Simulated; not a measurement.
**TiPt8 (I4/mmm): relaxation for a chemical potential**

Wanted: TiPt8 (I4/mmm) at rest, in the settings of the defect cells.

Method: plane-wave PAW DFT, r2SCAN; relaxation of a reference phase for chemical potentials; PAW set soft_1.

## 1. Starting point

It takes space group I4/mmm (No. 139, tetragonal). The conventional cell has a = 8.360 Å, b = 8.360 Å, c = 3.912 Å, α = 90.00°, β = 90.00°, γ = 90.00°. Nearest to Ti lie 12 Pt at 2.74 to 2.75 Å. Nearest to Pt lie 10 Pt at 2.71 to 2.86 Å and 2 Ti at 2.74 Å. Pt has 1 Ti at 2.75 Å and 11 Pt at 2.76 to 2.85 Å nearest. Farther neighbours are not listed.

## 2. Reference phase

Cell and atoms are relaxed together, until forces and stress fall under their thresholds.

The input, r2scan/input.yaml:

```yaml
crystal:
  lattice:
    - [-4.1799764, 4.1799764, 1.95616]
    - [4.1799764, -4.1799764, 1.95616]
    - [4.1799764, 4.1799764, -1.95616]
  atoms:
    - { symbol: Ti, position: [0.0, 0.0, 0.0] }
    - { symbol: Pt, position: [0.33815244, 0.33815244, 0.67630489] }
    - { symbol: Pt, position: [0.66184756, 0.66184756, 0.32369511] }
    - { symbol: Pt, position: [0.66184756, 0.33815244, 0.0] }
    - { symbol: Pt, position: [0.0, 0.67072175, 0.67072175] }
    - { symbol: Pt, position: [0.32927825, 0.0, 0.32927825] }
    - { symbol: Pt, position: [0.67072175, 0.0, 0.67072175] }
    - { symbol: Pt, position: [0.0, 0.32927825, 0.32927825] }
    - { symbol: Pt, position: [0.33815244, 0.66184756, 0.0] }
basis:
  ecutwfc: 500
  xc_grid: 2
hamiltonian:
  xc: r2scan
  pseudopotentials: { kind: paw, paw: { folder: soft_1 } }
kpoints:
  mp_grid: { grid: [11, 11, 11] }
scf:
  occupations: { method: fermi_dirac, width: 0.05 }
  max_iter: 150
output:
  forces: true
  stress: true
relax:
  f_tol: 0.01
  max_steps: 60
  cell: {}
checkpoint:
  write: "../r2scan.run"
  compress: false
  write_wavefunctions: false
  write_every: 100000
```

Command:

```sh
> dft run input.yaml --threads 4 --pin off --max-ram 6594MiB --backend cpu --events-out ev --progress --plain --runs-dir out
```

Numbers of over 12 decimals in the logs are rounded to 6 here.

What it wrote:

```text
[... repeated set-up lines and file paths are left out, and long positions are rounded to six places ...]
Engine: dft, aarch64-unknown-linux-gnu
Pseudopotentials: kind: paw
Pseudopotential: Ti, paw, valence charge 12, recommended cutoff 500 eV (meta_gga), soft_1/Ti.paw
Pseudopotential: Pt, paw, valence charge 18, recommended cutoff 500 eV (meta_gga), soft_1/Pt.paw
Functional definition: r2SCAN
  parameter k0 = 0.174
  parameter k1 = 0.065
  parameter a1 = 4.9479
  exchange = r2scan_x(k0 = k0, k1 = k1, a1 = a1)
  correlation = r2scan_c
Crystal: 9 atoms, lattice volume = 136.714 Å³
Basis set: ecut = 500 eV, 3451 PW (Γ), exchange–correlation on 96×96×96 points (8 copies of the dense FFT grid, shifted against one another)
Bands: 94, of which v1, the nominal top of the filled ones, is band 78 counted from 1 (77 counted from 0)
Symmetry: 16 space group operations
Space group: I4/mmm (ITA 139), of the structure as read, at distance tolerance 5.2e-5 Å
k-points: 126 of 1331
Non-local potential: Ti, projectors of the file, l = 0: 3, l = 1: 2, l = 2: 3, l = 3: 1
Non-local potential: Pt, projectors of the file, l = 0: 3, l = 1: 2, l = 2: 2, l = 3: 1
PAW form: soft (Blöchl's): semilocal exchange-correlation on the pseudo side does not see the compensation charge
PAW frozen core: Ti, regenerated for the run's functional (the file was generated under x = pbe(κ = 0.804, μ = 0.219515), c = pbe(β = 0.066725))
PAW frozen core: Pt, regenerated for the run's functional (the file was generated under x = pbe(κ = 0.804, μ = 0.219515), c = pbe(β = 0.066725))
PAW one-centre angular grid: Ti, 590 points (default); XC on 160 Gauss nodes
PAW one-centre angular grid: Pt, 590 points (default); XC on 160 Gauss nodes
Initial density: superposition of atomic densities (chi_scale 0.1, normalization cell, long waves kept (reshape's long-wave potential 0.03 eV rms))
Initial wavefunctions: pseudopotential atomic-orbital guess
Functional: x = r2scan, c = r2scan; τ floored in thin density (d = 2e-4 eV/Å³)
SCF iter   1: F=—  HF=-102829.620809 eV  |F-HF|=—  |Δ(HF+E_count)|=         —  Δρ=3.00e-1  dr2=2.96e2  dr2_τ=7.75e0  ethr=3.10e-3  ⟨swp⟩=5.8  Hψ=36469  notcnv=0  defer=147
preconditioner: auto → Kerker (q_TF=auto, 2.789 Å⁻¹)  [metal: Δε(μ)=0.002 eV  Ē_g=7.111 eV  σ=0.050 eV  W_gap=0.01  n_scr=52 (ndim 8)  ℏωp=29.1 eV  f_vac=0.000  D(μ)=12.66/eV (n_scr^D=174)]
SCF iter   2: F=—  HF=-102824.377008 eV  |F-HF|=—  |Δ(HF+E_count)|=    5.24e0  Δρ=1.59e-1  dr2=4.08e1  dr2_τ=1.11e1  ethr=3.10e-3  ⟨swp⟩=4.2  Hψ=31696  notcnv=0  defer=451
SCF iter   3: F=—  HF=-102818.834217 eV  |F-HF|=—  |Δ(HF+E_count)|=    5.54e0  Δρ=1.01e-1  dr2=1.74e1  dr2_τ=9.77e-1  ethr=3.10e-3  ⟨swp⟩=3.4  Hψ=24852  notcnv=0  defer=772
SCF iter   4: F=—  HF=-102818.053169 eV  |F-HF|=—  |Δ(HF+E_count)|=   7.81e-1  Δρ=1.78e-1  dr2=8.79e1  dr2_τ=2.83e0  ethr=3.10e-3  ⟨swp⟩=4.2  Hψ=33696  notcnv=0  defer=879  recentre
SCF iter   5: F=—  HF=-102815.042361 eV  |F-HF|=—  |Δ(HF+E_count)|=    3.01e0  Δρ=2.83e-2  dr2=1.72e0  dr2_τ=1.02e-1  ethr=3.10e-3  ⟨swp⟩=3.7  Hψ=26168  notcnv=0  defer=708
SCF iter   6: F=—  HF=-102814.875219 eV  |F-HF|=—  |Δ(HF+E_count)|=   1.67e-1  Δρ=1.59e-2  dr2=5.42e-1  dr2_τ=1.61e-2  ethr=1.10e-3  ⟨swp⟩=2.1  Hψ=14121  notcnv=0  defer=686
SCF iter   7: F=—  HF=-102814.829630 eV  |F-HF|=—  |Δ(HF+E_count)|=   4.56e-2  Δρ=6.16e-3  dr2=9.92e-2  dr2_τ=3.40e-3  ethr=3.47e-4  ⟨swp⟩=2.9  Hψ=22101  notcnv=0  defer=683
SCF iter   8: F=—  HF=-102814.825535 eV  |F-HF|=—  |Δ(HF+E_count)|=   4.10e-3  Δρ=4.03e-3  dr2=4.56e-2  dr2_τ=8.44e-4  ethr=6.36e-5  ⟨swp⟩=2.0  Hψ=12035  notcnv=0  defer=683
SCF iter   9: F=—  HF=-102814.823228 eV  |F-HF|=—  |Δ(HF+E_count)|=   2.31e-3  Δρ=2.72e-3  dr2=2.03e-2  dr2_τ=4.72e-4  ethr=2.92e-5  ⟨swp⟩=1.4  Hψ=11263  notcnv=0  defer=683
SCF iter  10: F=—  HF=-102814.821385 eV  |F-HF|=—  |Δ(HF+E_count)|=   1.84e-3  Δρ=8.47e-4  dr2=1.94e-3  dr2_τ=4.42e-5  ethr=1.30e-5  ⟨swp⟩=2.0  Hψ=11813  notcnv=0  defer=683
SCF iter  11: F=—  HF=-102814.821199 eV  |F-HF|=—  |Δ(HF+E_count)|=   1.86e-4  Δρ=1.25e-4  dr2=4.07e-5  dr2_τ=9.51e-7  ethr=1.25e-6  ⟨swp⟩=1.2  Hψ=11210  notcnv=0  defer=683
SCF iter  12: F=—  HF=-102814.821291 eV  |F-HF|=—  |Δ(HF+E_count)|=   9.25e-5  Δρ=6.88e-6  dr2=1.19e-7  dr2_τ=5.59e-9  ethr=2.61e-8  ⟨swp⟩=2.0  Hψ=13902  notcnv=0  defer=683
SCF iter  13: F=-102814.821291 eV  HF=-102814.821291 eV  |F-HF|=8.80e-9  |Δ(HF+E_count)|=   3.38e-8  Δρ=2.34e-6  dr2=1.29e-8  dr2_τ=4.54e-10  ethr=6.41e-11  ⟨swp⟩=4.0  Hψ=34599  notcnv=0
SCF 1 converged in 13 iterations: F = -102814.821291 eV  dr2 = 1.29e-8
  greatest PAW one-centre occupation: 1.000 electrons in one spin orbital (limit 2), on the Pt atom at site 8 (counted from 0), in its partial waves of l = 0
relax step   1: F+E_penalty+E_count = -102814.82129139 eV  Δ(F+E_penalty+E_count) = +0.000e0 eV  max|allowed force component| = 3.895e-2 eV/Å  Δτ_max = 0.0000 Å  P = -0.678 GPa  Ω = 136.714 Å³  (13 SCF iters, dr2 threshold 1.00e-7 eV, accepted)
[... the SCF cycles and remarks between the steps are left out from here to the last step ...]
relax step   2: F+E_penalty+E_count = -102814.81990935 eV  Δ(F+E_penalty+E_count) = +1.382e-3 eV  max|allowed force component| = 3.309e-2 eV/Å  Δτ_max = 0.0035 Å  P = +1.309 GPa  Ω = 135.714 Å³  energy of the carried Pulay correction = +4.846e-4 eV  (7 SCF iters, dr2 threshold 9.00e-7 eV, rejected (line search))
relax step   3: F+E_penalty+E_count = -102814.82236713 eV  Δ(F+E_penalty+E_count) = -1.076e-3 eV  max|allowed force component| = 3.885e-3 eV/Å  Δτ_max = 0.0018 Å  P = +0.001 GPa  Ω = 136.370 Å³  energy of the carried Pulay correction = +1.660e-4 eV  (10 SCF iters, accepted)
Initial wavefunctions: pseudopotential atomic-orbital guess (no wavefunctions were taken with the density)
iter 1 solved again at ethr=6.08e-8 eV; its pass at ethr=3.10e-3 eV (dr2=9.48e-5 eV) is discarded
SCF iter   1: F=—  HF=-102814.822123 eV  |F-HF|=—  |Δ(HF+E_count)|=         —  Δρ=6.31e-6  dr2=6.77e-9  dr2_τ=6.40e-8  ethr=6.08e-8  ⟨swp⟩=3.8  Hψ=69079  notcnv=0
eigensolver tolerance schedule: the retry pair's looser diagonalisation over-reported the residual by 13996.92 of it (diagonalisation noise at 0.38 of the residual, at the tolerance the schedule requests for it); [...]
SCF iter   2: F=—  HF=-102814.822209 eV  |F-HF|=—  |Δ(HF+E_count)|=   8.56e-5  Δρ=3.24e-6  dr2=1.82e-9  dr2_τ=1.90e-9  ethr=4.34e-12  ⟨swp⟩=3.1  Hψ=26869  notcnv=0
SCF iter   3: F=—  HF=-102814.822209 eV  |F-HF|=—  |Δ(HF+E_count)|=   4.10e-9  Δρ=7.78e-7  dr2=7.32e-10  dr2_τ=1.98e-10  ethr=1.17e-12  ⟨swp⟩=2.0  Hψ=20697  notcnv=0
SCF iter   4: F=-102814.822209 eV  HF=-102814.822209 eV  |F-HF|=2.91e-11  |Δ(HF+E_count)|=  1.46e-11  Δρ=2.71e-7  dr2=5.17e-11  dr2_τ=3.83e-11  ethr=1.00e-12  ⟨swp⟩=3.0  Hψ=39307  notcnv=0
SCF 4 converged in 4 iterations: F = -102814.822209 eV  dr2 = 5.17e-11
relax step   4: F+E_penalty+E_count = -102814.82220895 eV  Δ(F+E_penalty+E_count) = +1.582e-4 eV  max|allowed force component| = 3.881e-3 eV/Å  Δτ_max = 0.0000 Å  P = -0.000 GPa  Ω = 136.370 Å³  stress off target by 8.84e-4 GPa  SCF on the basis re-selected at this cell (its energy is not comparable with the rows above)  (4 SCF iters)
basis re-selected at this cell: Δ(F+E_penalty+E_count) = +1.582e-4 eV, ΔP = -0.001 GPa vs the last step (what re-selecting the basis moved, of the pressure what is left beyond the Pulay correction that the steps carried, after the strain that the cell walked [...]
SCF converged after 4 iterations
Free energy (F): -102814.822209 eV
Harris-Foulkes:  -102814.822209 eV  (|F-HF|=2.91e-11)
Internal energy: -102814.751324 eV  (E = F + TS)
E sigma→0 (E₀):  -102814.786766 eV
Entropy (-TS):   -0.070885 eV (-7.876 meV/atom)
Fermi energy:    22.222258 eV
--- Per-component energies (eV) ---
  E_band       = -1391.996203
  E_kinetic    = 5063.085164
  E_local      = -12490.184033  (includes V_loc(G=0)·N_el)
  E_nonlocal   = 1700.213229
  E_hartree    = 4780.032964
  E_xc         = -1878.664009
  E_vxc        = -2567.412572  (∫ρ·V_xc dr)
  E_paw        = -77128.459558  (= ΣΔE_a)
  E_vpaw       = -2827.587960  (= ΣTr[D̂ρ^β])
  E_aug_tail   = 0.005634  (compensation charges beyond the density's cutoff)
  E_vtau       = 169.818248  (kinetic-family band-sum trace: ∫τ·v_τ [+ j·A + Jᵃ·Aᵃ] dr)
  E_ewald      = -22858.674323
  E_core_change = -2.106392  (= ΣΔE_core)
  E_smearing   = -0.070885  (= −TS)
  E_closure    = 0.000000  (closes the sum)
  Σ components = -102814.822209   (vs F -102814.822209, Δ=0.00e0)
--- Forces (eV/Å), atoms counted from 1 ---
  atom   1  Ti    -0.00000000     0.00000000     0.00000000
  atom   2  Pt     0.00181713     0.00181713     0.00000000
  atom   3  Pt    -0.00181713    -0.00181713     0.00000000
  atom   4  Pt     0.00181713    -0.00181713     0.00000000
  atom   5  Pt     0.00388091     0.00000000    -0.00000000
  atom   6  Pt    -0.00000000    -0.00388091     0.00000000
  atom   7  Pt     0.00000000     0.00388091    -0.00000000
  atom   8  Pt    -0.00388091     0.00000000    -0.00000000
  atom   9  Pt    -0.00181713     0.00181713     0.00000000
  max |Σ_I F_I| component: 1.52e-18 eV/Å
--- Stress (GPa, compression-positive) ---
        0.000005       0.000000       0.000000
        0.000000       0.000005      -0.000000
       -0.000000      -0.000000      -0.000884
  P = ⅓ Tr σ = -0.0003 GPa (-0.003 kbar)
--- Relaxed structure (3 steps of the walk, 2 accepted, 1 SCFs on fresh bases) ---
  F+E_penalty+E_count = -102814.82220895 eV   max|allowed force component| = 3.881e-3 eV/Å   (the final SCF, on the basis selected at the relaxed cell)
  cell:  # Å, volume = 136.3702 Å³
    - [-4.176781, 4.176781, 1.954233]
    - [4.176781, -4.176781, 1.954233]
    - [4.176781, 4.176781, -1.954233]
  atoms:
    - { symbol: Ti, position: [0, 0, 0] }
    - { symbol: Pt, position: [0.338198, 0.338198, 0.676396] }
    - { symbol: Pt, position: [0.661802, 0.661802, 0.323604] }
    - { symbol: Pt, position: [0.661802, 0.338198, 0.0] }
    - { symbol: Pt, position: [0, 0.670935, 0.670935] }
    - { symbol: Pt, position: [0.329065, 0, 0.329065] }
    - { symbol: Pt, position: [0.670935, 0, 0.670935] }
    - { symbol: Pt, position: [0, 0.329065, 0.329065] }
    - { symbol: Pt, position: [0.338198, 0.661802, 0.0] }
```

Elapsed: 3.2 min, on 4 threads of Arm Neoverse V1, shared host; peak memory 1.7 GiB; 13 min of CPU time.

Little changed from the start: no atom moved by 0.005 Å and no cell edge by 0.1 %.

This step gave:

```
energy per atom on the program's zero : -11423.8652 eV
```

## 3. What came out

```
formation energy from Ti (hcp) and Pt (fcc) : -0.485 eV/atom
volume per atom, start and end              : 15.19 and 15.15 Å³
cell vectors at the end, lengths            : 6.222, 6.222, 6.222 Å
```

The energy per atom is on the program's own zero and has a meaning only in differences between runs alike.

[Logs are printed without paths, hosts, clocks, repeated set-up lines and the standing remarks that a program may print on its own settings, such as how far it seeks lower states.]

[Elemental Th, Pa, Ac and Ra were run at their measured lattice, without relaxation.]

[Hosts, paths, dates, database ids (printed as entryN), source tags and the programs' standing remarks are cut or masked in the printed files.]
